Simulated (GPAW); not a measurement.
Consider CsH3O2 (Amm2).

```cif
data_structure
_symmetry_space_group_name_H-M 'P 1'
_symmetry_Int_Tables_number 1
_cell_length_a 4.2502
_cell_length_b 4.5918
_cell_length_c 4.5918
_cell_angle_alpha 57.614
_cell_angle_beta 90.000
_cell_angle_gamma 90.000
_cell_volume 75.68
loop_
_atom_site_label
_atom_site_type_symbol
_atom_site_fract_x
_atom_site_fract_y
_atom_site_fract_z
_atom_site_occupancy
Cs1 Cs 0.00000 0.98533 0.98533 1
O2 O 0.50000 0.33406 0.33406 1
O3 O 0.50000 0.67951 0.67951 1
H4 H 0.50000 0.45270 0.07118 1
H5 H 0.50000 0.07118 0.45270 1
H6 H 0.50000 0.55847 0.55847 1
```

Absorber: atom 2, with 2 H at 1.02 Å, 1 H at 1.81 Å, 4 Cs at 3.30 Å and 2 Cs at 3.52 Å (9-fold, site symmetry mm2). Method: GPAW, LDA, full core hole (charged cell), 18-atom cell with 6.1 Å between holes, 4×4×4 k points, dipole transitions, Gaussian full width 0.9 eV up to 4 eV, rising linearly to 3.5 eV at 25 eV.

Q: Predict the near-edge structure at the O K edge.

Main maxima up to 24 eV above the zero (height): 2.5 eV (1.73), 6.6 eV (3.75), 13.6 eV (0.59) and 18.7 eV (0.67). A K edge sees empty p states on the absorber. The total-energy difference plus the lowest empty eigenvalue puts the zero at 536.87 eV. One term is added: -8.83 eV, since the hole is spin-paired here and a spin-polarised one costs that much less in the free atom (computed apart). The photon energy is then 528.04 eV. The functional and the charged cell's background leave an error in such absolute values: in the free atom LDA prices this hole 4.1 eV below PBE (computed apart), and PBE is itself good to a few eV.

The O K spectrum (energy from the lowest empty level; intensity scaled to a mean of 1 over the first 20 eV; polarised curves are means over the symmetry-equivalent atoms):

```tsv
E (eV)	isotropic	ε ∥ x	ε ∥ y	ε ∥ z
-2.0	0.00	0.00	0.00	0.00
-1.5	0.00	0.00	0.00	0.00
-1.0	0.00	0.00	0.00	0.00
-0.5	0.00	0.00	0.00	0.00
0.0	0.01	0.01	0.01	0.02
0.5	0.06	0.04	0.04	0.11
1.0	0.23	0.15	0.12	0.42
1.5	0.71	0.74	0.35	1.04
2.0	1.42	1.78	0.81	1.68
2.5	1.73	1.89	1.30	2.02
3.0	1.42	1.28	1.39	1.60
3.5	1.21	1.03	1.26	1.34
4.0	1.24	1.15	1.30	1.28
4.5	1.01	1.02	1.14	0.88
5.0	0.87	0.64	1.26	0.71
5.5	1.36	0.34	2.65	1.10
6.0	2.66	0.25	5.72	2.00
6.5	3.70	0.27	7.92	2.90
7.0	3.35	0.35	6.28	3.42
7.5	2.28	0.48	3.22	3.14
8.0	1.49	0.68	1.57	2.23
8.5	1.14	0.94	1.11	1.38
9.0	1.06	1.23	1.05	0.91
9.5	0.99	1.34	0.97	0.65
10.0	0.80	1.11	0.80	0.49
10.5	0.59	0.74	0.64	0.40
11.0	0.48	0.50	0.56	0.38
11.5	0.47	0.45	0.56	0.40
12.0	0.51	0.50	0.57	0.45
12.5	0.55	0.57	0.57	0.51
13.0	0.58	0.62	0.57	0.55
13.5	0.59	0.66	0.57	0.56
14.0	0.59	0.67	0.55	0.53
14.5	0.56	0.67	0.51	0.49
15.0	0.53	0.67	0.46	0.46
15.5	0.51	0.66	0.42	0.45
16.0	0.51	0.66	0.40	0.46
16.5	0.53	0.69	0.39	0.49
17.0	0.57	0.76	0.41	0.53
17.5	0.61	0.83	0.43	0.57
18.0	0.65	0.89	0.46	0.59
18.5	0.67	0.91	0.49	0.60
19.0	0.67	0.89	0.51	0.60
19.5	0.65	0.85	0.52	0.59
20.0	0.62	0.78	0.52	0.58
20.5	0.59	0.71	0.51	0.56
21.0	0.56	0.64	0.51	0.54
21.5	0.53	0.59	0.50	0.51
22.0	0.51	0.56	0.48	0.49
22.5	0.49	0.55	0.46	0.47
23.0	0.48	0.55	0.43	0.46
23.5	0.48	0.57	0.41	0.45
24.0	0.49	0.60	0.41	0.47
24.5	0.52	0.64	0.42	0.50
25.0	0.57	0.69	0.46	0.56
25.5	0.64	0.76	0.51	0.65
26.0	0.72	0.83	0.58	0.74
26.5	0.79	0.91	0.65	0.82
27.0	0.85	0.97	0.71	0.88
27.5	0.88	1.01	0.73	0.90
28.0	0.88	1.01	0.72	0.89
28.5	0.84	0.98	0.69	0.85
29.0	0.79	0.92	0.64	0.80
29.5	0.73	0.83	0.58	0.76
30.0	0.67	0.73	0.54	0.73
30.5	0.63	0.64	0.52	0.73
31.0	0.60	0.55	0.51	0.74
```

The crystal has 2 inequivalent O sites and not all are shown here, while a measurement adds them all. The holes are only 6.1 Å apart, so the shape is probably not converged with cell size; no larger cell was run here. The mesh is coarse (0.27 Å⁻¹ between points), so small maxima may be mesh ripples. The structure is a computed Materials Project entry and may be a hypothetical form.

Wall times of the underlying runs (GPAW, LDA, CsH3O2, cutoff 500 eV), all on 4 MPI ranks of Arm Neoverse V2, shared host:

| run | atoms | k-mesh | spectrum's k-mesh | empty bands | core hole | wall time |
| --- | --- | --- | --- | --- | --- | --- |
| SCF | 6 | 6×7×7 | – | – | – | 10 s |
| core-level spectrum | 18 | 3×3×3 | 4×4×4 | 138 | FCH | 4.2 min |

[Banner, clock and machine lines of the logs are left out without a mark of their own.]

[Logs are printed without paths, hosts, clocks, repeated set-up lines and the standing remarks that a program may print on its own settings, such as how far it seeks lower states.]

[Hosts, paths, dates, database ids (printed as entryN), source tags and the programs' standing remarks are cut or masked in the printed files.]

[Lists of maxima count a maximum above −3 eV only where it reaches 4 % of the highest in the window and stands out from its surroundings by 2 % of it (1.5 % where it reaches 55 %); shoulders and weaker maxima are passed over, and of the rest the first, up to two pre-edge ones and the few strongest are named.]
